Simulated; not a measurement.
# Collinear magnetic orders of NaVF3

Wanted: the moments of NaVF3 and the energy of each order that was tried.

Main program and level: unnamed code; PBEsol with U = 3.2 eV on V d; plane-wave spin-polarised DFT, collinear, PAW, self-consistent single point; PAW set soft_1.

### Step 1. The starting structure

It takes space group Pm-3m (No. 221, cubic). The conventional cell has a = 4.168 Å, b = 4.168 Å, c = 4.168 Å, α = 90.00°, β = 90.00°, γ = 90.00°. Nearest to Na lie 12 F at 2.95 Å. V has 6 F at 2.08 Å nearest. F has 2 V at 2.08 Å nearest. Farther neighbours and most contacts between anions are not listed.

As a file:

```cif
data_structure
_symmetry_space_group_name_H-M 'P 1'
_symmetry_Int_Tables_number 1
_cell_length_a 4.1678
_cell_length_b 4.1678
_cell_length_c 4.1678
_cell_angle_alpha 90.000
_cell_angle_beta 90.000
_cell_angle_gamma 90.000
_cell_volume 72.40
loop_
_atom_site_label
_atom_site_type_symbol
_atom_site_fract_x
_atom_site_fract_y
_atom_site_fract_z
_atom_site_occupancy
Na1 Na 0.00000 0.00000 0.00000 1
V2 V 0.50000 0.50000 0.50000 1
F3 F 0.00000 0.50000 0.50000 1
F4 F 0.50000 0.00000 0.50000 1
F5 F 0.50000 0.50000 0.00000 1
```

### Step 2. Run 1 (ferro +)

The first start has every moment pointing the same way.

Contents of input.yaml:

```yaml
crystal:
  lattice:
    - [4.167837, 0.0, 0.0]
    - [0.0, 4.167837, 0.0]
    - [0.0, 0.0, 4.167837]
  atoms:
    - { symbol: Na, position: [0.0, 0.0, 0.0] }
    - { symbol: V, position: [0.5, 0.5, 0.5], spin: 2.0 }
    - { symbol: F, position: [0.0, 0.5, 0.5] }
    - { symbol: F, position: [0.5, 0.0, 0.5] }
    - { symbol: F, position: [0.5, 0.5, 0.0] }
magnetization:
  spin_polarized: true
kpoints:
  mp_grid: { grid: [8, 8, 8] }
hamiltonian:
  xc: pbesol
  hubbard: { sites: [{ species: V, l: d, u_eff: 3.2 }] }
  pseudopotentials: { kind: paw, paw: { folder: soft_1 }, xc_functional: pbe }
scf:
  occupations: { method: fermi_dirac, width: 0.05 }
checkpoint:
  write: ground.run
  compress: false
  write_wavefunctions: false
  write_every: 100000
```

Command:

```bash
$ dft run input.yaml --threads 4 --pin off --max-ram 8192MiB --backend cpu --events-out ev --progress --plain --runs-dir out
```

Numbers of over 12 decimals in the logs are rounded to 6 here.

What it wrote:

```text
Na: projections on atomic orbitals take those of the free atom [He] 2s2 2p6 3s1, of charge +0.00 (hamiltonian.pseudopotentials.projection_atoms); the dataset's partial waves leave at most 1.8e-8 of an orbital's norm unspanned inside its sphere
V: projections on atomic orbitals take those of the free atom [Ne] 3s2 3p6 3d3 4s2, of charge +0.00 (hamiltonian.pseudopotentials.projection_atoms); the dataset's partial waves leave at most 5.8e-7 of an orbital's norm unspanned inside its sphere
F: projections on atomic orbitals take those of the free atom [He] 2s2 2p5, of charge +0.00 (hamiltonian.pseudopotentials.projection_atoms); the dataset's partial waves leave at most 1.6e-8 of an orbital's norm unspanned inside its sphere
Engine: dft, aarch64-unknown-linux-gnu
Pseudopotentials: kind: paw
Pseudopotential: Na, paw, valence charge 9, recommended cutoff 420 eV (normal), soft_1/Na.paw
Pseudopotential: V, paw, valence charge 13, recommended cutoff 420 eV (normal), soft_1/V.paw
Pseudopotential: F, paw, valence charge 7, recommended cutoff 420 eV (normal), soft_1/F.paw
Functional definition: PBEsol
  exchange = pbesol_x
  correlation = pbesol_c
Crystal: 5 atoms, lattice volume = 72.399 Å³
Basis set: ecut = 420 eV, 1365 PW (Γ)
Bands: 28, of which v1, the nominal top of the filled ones, is band 22 counted from 1 (21 counted from 0)
Symmetry: 48 space group operations
Space group: Pm-3m (ITA 221), of the structure as read, at distance tolerance 4.2e-5 Å
Magnetic group: BNS 221.92 (UNI 1594), of the structure as read, at distance tolerance 4.2e-5 Å
k-points: 35 of 512
Non-local potential: Na, projectors of the file, l = 0: 3, l = 1: 2, l = 2: 1
Non-local potential: V, projectors of the file, l = 0: 3, l = 1: 2, l = 2: 3, l = 3: 1
Non-local potential: F, projectors of the file, l = 0: 2, l = 1: 2, l = 2: 1
PAW form: soft (Blöchl's): semilocal exchange-correlation on the pseudo side does not see the compensation charge
PAW frozen core: Na, regenerated for the run's functional, and the local potential with it (the file was generated under x = pbe(κ = 0.804, μ = 0.219515), c = pbe(β = 0.066725))
PAW frozen core: V, regenerated for the run's functional, and the local potential with it (the file was generated under x = pbe(κ = 0.804, μ = 0.219515), c = pbe(β = 0.066725))
PAW frozen core: F, regenerated for the run's functional, and the local potential with it (the file was generated under x = pbe(κ = 0.804, μ = 0.219515), c = pbe(β = 0.066725))
PAW one-centre angular grid: Na, 110 points (default); XC on 64 Gauss nodes
PAW one-centre angular grid: V, 590 points (default); XC on 64 Gauss nodes
PAW one-centre angular grid: F, 110 points (default); XC on 64 Gauss nodes
Initial density: superposition of atomic densities (chi_scale 0.1, normalization cell, long waves kept (reshape's long-wave potential 0.02 eV rms))
Starting moments: Σ|m| = 2 μB on 1 of 5 sites
Initial wavefunctions: pseudopotential atomic-orbital guess
Functional: x = pbesol(κ = 0.804, μ = 0.123457), c = pbesol(β = 0.046)
SCF iter   1: F=—  HF=-6774.436592 eV  |F-HF|=—  |Δ(HF+E_count)|=         —  Δρ=2.04e-1 (↑2.04e-1 ↓1.37e-1)  dr2=8.27e1  dr2_m=1.71e0  M=3.293 μB ∫|m|=3.542 μB  β_m=1.00  ethr=3.10e-3  ⟨swp⟩=5.6  Hψ=7328  notcnv=0
preconditioner: auto → Kerker (q_TF=auto, 2.501 Å⁻¹)  [metal: Δε(μ)=0.012 eV  Ē_g=10.366 eV  σ=0.050 eV  W_gap=0.06  n_scr=18 (ndim 8)  ℏωp=22.7 eV  f_vac=0.015  D(μ)=6.91/eV (n_scr^D=80)]
spin=Collinear: Kerker preconditioning applied to the charge; magnetization (m = ρ↑ − ρ↓) channel mixes plain (no charge-response kernel on spin).
SCF iter   2: F=—  HF=-6764.523575 eV  |F-HF|=—  |Δ(HF+E_count)|=    9.91e0  Δρ=4.46e-2 (↑4.46e-2 ↓3.04e-2)  dr2=2.51e0  dr2_m=2.13e-1  M=3.000 μB ∫|m|=3.135 μB  β_m=1.00  ethr=3.10e-3  ⟨swp⟩=3.9  Hψ=5086  notcnv=0  defer=54
preconditioner: auto → Resta (q_TF=auto, 2.501 Å⁻¹)  ε∞=5.9  [insulator: Δε(μ)=0.155 eV  Ē_g=9.021 eV  σ=0.050 eV  W_gap=0.64  n_scr=18 (ndim 8)  ℏωp=20.0 eV  f_vac=0.017  D(μ)=0.44/eV (n_scr^D=0)  ε∞_Penn≈5.9]
spin=Collinear: Resta preconditioning applied to the charge; magnetization (m = ρ↑ − ρ↓) channel mixes plain (no charge-response kernel on spin).
SCF iter   3: F=—  HF=-6764.936147 eV  |F-HF|=—  |Δ(HF+E_count)|=   4.13e-1  Δρ=2.64e-2 (↑2.64e-2 ↓2.02e-2)  dr2=1.25e0  dr2_m=1.98e-2  M=3.000 μB ∫|m|=3.112 μB  β_m=1.00  ethr=3.10e-3  ⟨swp⟩=2.3  Hψ=3167  notcnv=0  defer=61
SCF iter   4: F=—  HF=-6764.957098 eV  |F-HF|=—  |Δ(HF+E_count)|=   2.10e-2  Δρ=8.42e-3 (↑8.42e-3 ↓7.92e-3)  dr2=1.00e-1  dr2_m=1.88e-3  M=3.000 μB ∫|m|=3.086 μB  β_m=0.30  ethr=2.91e-3  ⟨swp⟩=3.0  Hψ=4151  notcnv=0  defer=64
SCF iter   5: F=—  HF=-6765.175916 eV  |F-HF|=—  |Δ(HF+E_count)|=   2.19e-1  Δρ=5.33e-3 (↑5.33e-3 ↓2.55e-3)  dr2=2.98e-2  dr2_m=3.03e-3  M=3.000 μB ∫|m|=3.073 μB  β_m=0.30  ethr=2.33e-4  ⟨swp⟩=2.4  Hψ=3961  notcnv=0  defer=68
Mixer restart at iter 5: flushing history
spin-set hold released at iteration 5 (site moments contracting): the magnetisation degrees of freedom join the quasi-Newton model from the next iteration; the mixer history was flushed
SCF iter   6: F=—  HF=-6765.287579 eV  |F-HF|=—  |Δ(HF+E_count)|=   1.12e-1  Δρ=3.63e-3 (↑3.63e-3 ↓1.84e-3)  dr2=1.51e-2  dr2_m=1.53e-3  M=3.000 μB ∫|m|=3.068 μB  β_m=0.65  ethr=6.94e-5  ⟨swp⟩=1.9  Hψ=2201  notcnv=0  defer=71
SCF iter   7: F=—  HF=-6765.404589 eV  |F-HF|=—  |Δ(HF+E_count)|=   1.17e-1  Δρ=1.12e-3 (↑1.12e-3 ↓7.32e-4)  dr2=2.10e-3  dr2_m=6.77e-5  M=3.000 μB ∫|m|=3.055 μB  β_m=0.62  ethr=3.51e-5  ⟨swp⟩=2.6  Hψ=3482  notcnv=0  defer=89
SCF iter   8: F=—  HF=-6765.404914 eV  |F-HF|=—  |Δ(HF+E_count)|=   3.25e-4  Δρ=4.24e-4 (↑3.64e-4 ↓4.24e-4)  dr2=3.96e-4  dr2_m=1.91e-5  M=3.000 μB ∫|m|=3.054 μB  β_m=0.81  ethr=4.89e-6  ⟨swp⟩=2.0  Hψ=2643  notcnv=0  defer=89
SCF iter   9: F=—  HF=-6765.405524 eV  |F-HF|=—  |Δ(HF+E_count)|=   6.10e-4  Δρ=1.16e-4 (↑1.16e-4 ↓9.93e-5)  dr2=4.14e-5  dr2_m=3.74e-7  M=3.000 μB ∫|m|=3.053 μB  β_m=0.90  ethr=9.21e-7  ⟨swp⟩=2.0  Hψ=2857  notcnv=0  defer=89
SCF iter  10: F=—  HF=-6765.405595 eV  |F-HF|=—  |Δ(HF+E_count)|=   7.10e-5  Δρ=3.24e-5 (↑3.24e-5 ↓1.93e-5)  dr2=1.49e-6  dr2_m=1.21e-7  M=3.000 μB ∫|m|=3.053 μB  β_m=0.95  ethr=9.63e-8  ⟨swp⟩=2.4  Hψ=3184  notcnv=0  defer=89
SCF iter  11: F=—  HF=-6765.405598 eV  |F-HF|=—  |Δ(HF+E_count)|=   2.98e-6  Δρ=1.16e-5 (↑1.16e-5 ↓1.16e-5)  dr2=4.19e-7  dr2_m=1.23e-8  M=3.000 μB ∫|m|=3.053 μB  β_m=0.90  ethr=3.48e-9  ⟨swp⟩=2.0  Hψ=3181  notcnv=0  defer=89
SCF iter  12: F=-6765.405599 eV  HF=-6765.405599 eV  |F-HF|=7.12e-9  |Δ(HF+E_count)|=   1.96e-7  Δρ=3.99e-6 (↑3.99e-6 ↓3.06e-6)  dr2=5.84e-8  dr2_m=4.57e-10  M=3.000 μB ∫|m|=3.053 μB  ethr=2.33e-10  ⟨swp⟩=1.0  Hψ=5547  notcnv=0
SCF 1 converged in 12 iterations: F = -6765.405599 eV  dr2 = 5.84e-8
  greatest PAW one-centre occupation: 0.999 electrons in one spin orbital (limit 2), on the V atom at site 1 (counted from 0), in its partial waves of l = 0
SCF converged after 12 iterations
Magnetization: 3.0000 μB (23.0000 up, 20.0000 down)
Absolute magnetization: 3.0564 μB (∫|ρ↑−ρ↓|, with the PAW one-centre terms)
Spin contamination: 0.0040 ħ² per cell (⟨S²⟩ above its minimum at these occupations)
Per-site moments (μB) at R_I (Å): [(0.001925, 1.215681), (2.246200, 0.859616), (0.020235, 0.859616), (0.020235, 0.859616), (0.020235, 0.859616)]
Free energy (F): -6765.405599 eV
Harris-Foulkes:  -6765.405599 eV  (|F-HF|=7.12e-9)
Internal energy: -6765.405597 eV  (E = F + TS)
E sigma→0 (E₀):  -6765.405598 eV
Entropy (-TS):   -0.000002 eV (-0.000 meV/atom)
Fermi energy:    6.321213 eV
--- Per-component energies (eV) ---
  E_band       = -596.562221
  E_kinetic    = 999.537443
  E_local      = -4798.949487  (includes V_loc(G=0)·N_el)
  E_nonlocal   = 630.208710
  E_hartree    = 1795.884292
  E_xc         = -375.850472
  E_vxc        = -482.617586  (∫ρ·V_xc dr)
  E_hubbard    = 0.761330  (on-site DFT+U / exact-exchange correction)
  E_vhub       = -4.087330  (the Hubbard potential's part of the band-sum identity)
  E_paw        = -1980.619674  (= ΣΔE_a)
  E_vpaw       = -532.426819  (= ΣTr[D̂ρ^β])
  E_aug_tail   = 0.003004  (compensation charges beyond the density's cutoff)
  E_ewald      = -3036.712445
  E_core_change = 0.331701  (= ΣΔE_core)
  E_smearing   = -0.000002  (= −TS)
  E_closure    = -0.000000  (closes the sum)
  Σ components = -6765.405599   (vs F -6765.405599, Δ=0.00e0)
Occupation matrices written to <dir>
```

The job ended after 2.9 s (4 threads of Arm Neoverse V2, shared host; peak memory 0.43 GiB; 10 s of CPU time).

Site moment by atom:

```
atom  site moment (μB)
 Na1              0.00
  V2              2.25
  F3              0.02
  F4              0.02
  F5              0.02
```

The run ends ferromagnetic, with moments up to 2.25 μB.

### Step 3. Start 2: antiferro q=(1/2,1/2,1/2) +−

Wavevectors q are in fractions of the reciprocal vectors of the first cell as typed.

Opposed moments come next; the k mesh has the same density, so that energies compare.

To compare like with like, the orbital state of the lowest run so far is carried over.

The cell is doubled to 10 atoms to hold this order.

Contents of input.yaml:

```yaml
crystal:
  lattice:
    - [8.335674, 0.0, 0.0]
    - [4.167837, 4.167837, 0.0]
    - [4.167837, 0.0, 4.167837]
  atoms:
    - { symbol: Na, position: [0.0, 0.0, 0.0] }
    - { symbol: Na, position: [0.5, 0.0, 0.0] }
    - { symbol: V, position: [0.75, 0.5, 0.5], spin: 2.0 }
    - { symbol: V, position: [0.25, 0.5, 0.5], spin: -2.0 }
    - { symbol: F, position: [0.5, 0.5, 0.5] }
    - { symbol: F, position: [0.0, 0.5, 0.5] }
    - { symbol: F, position: [0.0, 0.0, 0.5] }
    - { symbol: F, position: [0.5, 0.0, 0.5] }
    - { symbol: F, position: [0.0, 0.5, 0.0] }
    - { symbol: F, position: [0.5, 0.5, 0.0] }
magnetization:
  spin_polarized: true
kpoints:
  mp_grid: { grid: [4, 8, 8] }
hamiltonian:
  xc: pbesol
  hubbard:
    occupation_matrices:
      a1_more:
        matrix:
          - [0.1107, 0.0, 0.0, 0.0, 0.0]
          - [0.0, 0.9974, 0.0, 0.0, 0.0]
          - [0.0, 0.0, 0.9974, 0.0, 0.0]
          - [0.0, 0.0, 0.0, 0.1107, 0.0]
          - [0.0, 0.0, 0.0, 0.0, 0.9974]
      a1_less:
        matrix:
          - [0.0934, 0.0, 0.0, 0.0, 0.0]
          - [0.0, 0.0352, 0.0, 0.0, 0.0]
          - [0.0, 0.0, 0.0352, 0.0, 0.0]
          - [0.0, 0.0, 0.0, 0.0934, 0.0]
          - [0.0, 0.0, 0.0, 0.0, 0.0352]
    sites:
      - { site: 2, l: d, u_eff: 3.2, starting_ns: [{ spin: up, occupation_matrix: a1_more }, { spin: down, occupation_matrix: a1_less }] }
      - { site: 3, l: d, u_eff: 3.2, starting_ns: [{ spin: up, occupation_matrix: a1_less }, { spin: down, occupation_matrix: a1_more }] }
  pseudopotentials: { kind: paw, paw: { folder: soft_1 }, xc_functional: pbe }
scf:
  occupations: { method: fermi_dirac, width: 0.05 }
  lower_state_search: "off"
checkpoint:
  write: ground.run
  compress: false
  write_wavefunctions: false
  write_every: 100000
```

What it wrote:

```text
[...]
Crystal: 10 atoms, lattice volume = 144.798 Å³
Basis set: ecut = 420 eV, 2741 PW (Γ)
Bands: 55, of which v1, the nominal top of the filled ones, is band 43 counted from 1 (42 counted from 0)
Symmetry: 48 space group operations
[...]
k-points: 19 of 256
[...]
Starting moments: Σ|m| = 4 μB on 2 of 10 sites
Starting magnetic order: antiferromagnet; a translation exchanges its spin sublattices: spin-degenerate at every k-point
[...]
SCF iter   1: F=—  HF=-13549.334996 eV  |F-HF|=—  |Δ(HF+E_count)|=         —  Δρ=1.46e-1 (↑1.46e-1 ↓1.46e-1)  dr2=1.15e2  dr2_m=1.62e0  M=0.000 μB ∫|m|=5.635 μB  β_m=1.00  ethr=3.10e-3  ⟨swp⟩=5.9  Hψ=3614  notcnv=0  defer=1
[...]
SCF iter  13: F=-13530.872924 eV  HF=-13530.872924 eV  |F-HF|=3.12e-9  |Δ(HF+E_count)|=   7.51e-9  Δρ=6.14e-7 (↑6.14e-7 ↓6.14e-7)  dr2=2.34e-9  dr2_m=3.32e-12  M=0.000 μB ∫|m|=6.033 μB  ethr=2.69e-11  ⟨swp⟩=1.0  Hψ=2809  notcnv=0
SCF 1 converged in 13 iterations: F = -13530.872924 eV  dr2 = 2.34e-9
[...]
SCF converged after 13 iterations
an eigenvalue changed by more than its tolerance at an iteration that met the thresholds in force, so the SCF went on 1 time: the last check found none over its tolerance
Magnetization: 0.0000 μB (43.0000 up, 43.0000 down)
Absolute magnetization: 6.0244 μB (∫|ρ↑−ρ↓|, with the PAW one-centre terms)
[...]
Per-site moments (μB) at R_I (Å): [(-2.4406268250417877e-16, 1.215681), (2.440626825041785e-16, 1.215681), (2.244010, 0.859616), (-2.244010, 0.859616), (-2.6603596293957887e-17, 0.859616), (-6.8867681586782545e-18, 0.859616), (2.4042303962065178e-17, 0.859616), (-2.4042303962065147e-17, 0.859616), (7.07175303788096e-18, 0.859616), (-7.07175303788099e-18, 0.859616)]
Free energy (F): -13530.872924 eV
[...]
Internal energy: -13530.872923 eV  (E = F + TS)
E sigma→0 (E₀):  -13530.872924 eV
Entropy (-TS):   -0.000000 eV (-0.000 meV/atom)
Fermi energy:    6.166027 eV
[...]
--- Specified on-site occupations, and those of the state reported ---
  electrons in the specified blocks: 7.0120 specified, 7.0243 found
  site 2 (l=d) ↓: largest change of an orbital's occupation 0.0028; electrons 0.2924 specified, 0.2969 found; spectral distance 0.0055
  site 3 (l=d) ↑: largest change of an orbital's occupation 0.0028; electrons 0.2924 specified, 0.2969 found; spectral distance 0.0055
[...]
Occupation matrices written to <dir>
```

The job ended after 4 s (4 threads; peak memory 0.71 GiB; 15 s of CPU time).

Site moment by atom:

```
atom  site moment (μB)
 Na1              0.00
 Na2              0.00
  V3              2.24
  V4             -2.24
  F5              0.00
  F6              0.00
  F7              0.00
  F8              0.00
  F9              0.00
 F10              0.00
```

The run ends antiferromagnetic, with moments up to 2.24 μB, 6.17 meV an atom below the first run in free energy.

### Step 4. Run 3 (antiferro q=(0,0,1/2) +−)

A self-consistent run from these starting moments shows which magnetic state they lead to.

To compare like with like, the orbital state of the lowest run so far is carried over.

This order needs a doubled cell of 10 atoms.

This run holds the same structure in another cell (a 8.336 → 4.168 Å, b 5.894 → 4.168 Å, c 5.894 → 8.336 Å, α 60.0 → 90.0°, β 45.0 → 90.0°, γ 45.0 → 90.0°).

Contents of input.yaml:

```yaml
crystal:
  lattice:
    - [4.167837, 0.0, 0.0]
    - [0.0, 4.167837, 0.0]
    - [0.0, 0.0, 8.335674]
  atoms:
    - { symbol: Na, position: [0.0, 0.0, 0.0] }
    - { symbol: Na, position: [0.0, 0.0, 0.5] }
    - { symbol: V, position: [0.5, 0.5, 0.25], spin: 2.0 }
    - { symbol: V, position: [0.5, 0.5, 0.75], spin: -2.0 }
    - { symbol: F, position: [0.0, 0.5, 0.25] }
    - { symbol: F, position: [0.0, 0.5, 0.75] }
    - { symbol: F, position: [0.5, 0.0, 0.25] }
    - { symbol: F, position: [0.5, 0.0, 0.75] }
    - { symbol: F, position: [0.5, 0.5, 0.0] }
    - { symbol: F, position: [0.5, 0.5, 0.5] }
magnetization:
  spin_polarized: true
kpoints:
  mp_grid: { grid: [8, 8, 4] }
hamiltonian:
  xc: pbesol
  hubbard:
    occupation_matrices:
      a1_more:
        matrix:
          - [0.113, 0.0, 0.0, 0.0, 0.0]
          - [0.0, 0.9964, 0.0, 0.0, 0.0]
          - [0.0, 0.0, 0.9964, 0.0, 0.0]
          - [0.0, 0.0, 0.0, 0.113, 0.0]
          - [0.0, 0.0, 0.0, 0.0, 0.9964]
      a1_less:
        matrix:
          - [0.0915, 0.0, 0.0, 0.0, 0.0]
          - [0.0, 0.038, 0.0, 0.0, 0.0]
          - [0.0, 0.0, 0.038, 0.0, 0.0]
          - [0.0, 0.0, 0.0, 0.0915, 0.0]
          - [0.0, 0.0, 0.0, 0.0, 0.038]
    sites:
      - { site: 2, l: d, u_eff: 3.2, starting_ns: [{ spin: up, occupation_matrix: a1_more }, { spin: down, occupation_matrix: a1_less }] }
      - { site: 3, l: d, u_eff: 3.2, starting_ns: [{ spin: up, occupation_matrix: a1_less }, { spin: down, occupation_matrix: a1_more }] }
  pseudopotentials: { kind: paw, paw: { folder: soft_1 }, xc_functional: pbe }
scf:
  occupations: { method: fermi_dirac, width: 0.05 }
  lower_state_search: "off"
checkpoint:
  write: ground.run
  compress: false
  write_wavefunctions: false
  write_every: 100000
```

What it wrote:

```text
[...]
Crystal: 10 atoms, lattice volume = 144.798 Å³
Basis set: ecut = 420 eV, 2787 PW (Γ)
Bands: 55, of which v1, the nominal top of the filled ones, is band 43 counted from 1 (42 counted from 0)
Symmetry: 16 space group operations
[...]
k-points: 45 of 256
[...]
Starting moments: Σ|m| = 4 μB on 2 of 10 sites
[...]
Free energy (F): -13530.831248 eV
[...]
Internal energy: -13530.831247 eV  (E = F + TS)
E sigma→0 (E₀):  -13530.831247 eV
Entropy (-TS):   -0.000001 eV (-0.000 meV/atom)
Fermi energy:    6.335059 eV
[...]
--- Specified on-site occupations, and those of the state reported ---
  electrons in the specified blocks: 7.0244 specified, 7.0165 found
[...]
Occupation matrices written to <dir>
[key lines of the parts left out:]
SCF converged after 12 iterations
Magnetization: 0.0000 μB (43.0000 up, 43.0000 down)
```

Run time: 7.5 s. Hardware: 4 threads; peak memory 0.86 GiB.

Site moment by atom:

```csv
atom,site moment (μB)
Na1,0.00
Na2,0.00
V3,2.25
V4,-2.25
F5,0.02
F6,-0.02
F7,0.02
F8,-0.02
F9,0.00
F10,0.00
```

The run ends antiferromagnetic, with moments up to 2.25 μB, 2.01 meV an atom below the first run in free energy.

(Part 1 of 2 ends here.)

[Logs and program files are shortened in this print: banners, set-up blocks, solver, clock and traceback lines can be left out without a mark of their own.]

[Logs are printed without paths, hosts, clocks, repeated set-up lines and the standing remarks that a program may print on its own settings, such as how far it seeks lower states.]

[Hosts, paths, dates, database ids (printed as entryN), source tags and the programs' standing remarks are cut or masked in the printed files.]

[Where a cell is said to come from a database of computed structures, the database is the Materials Project.]
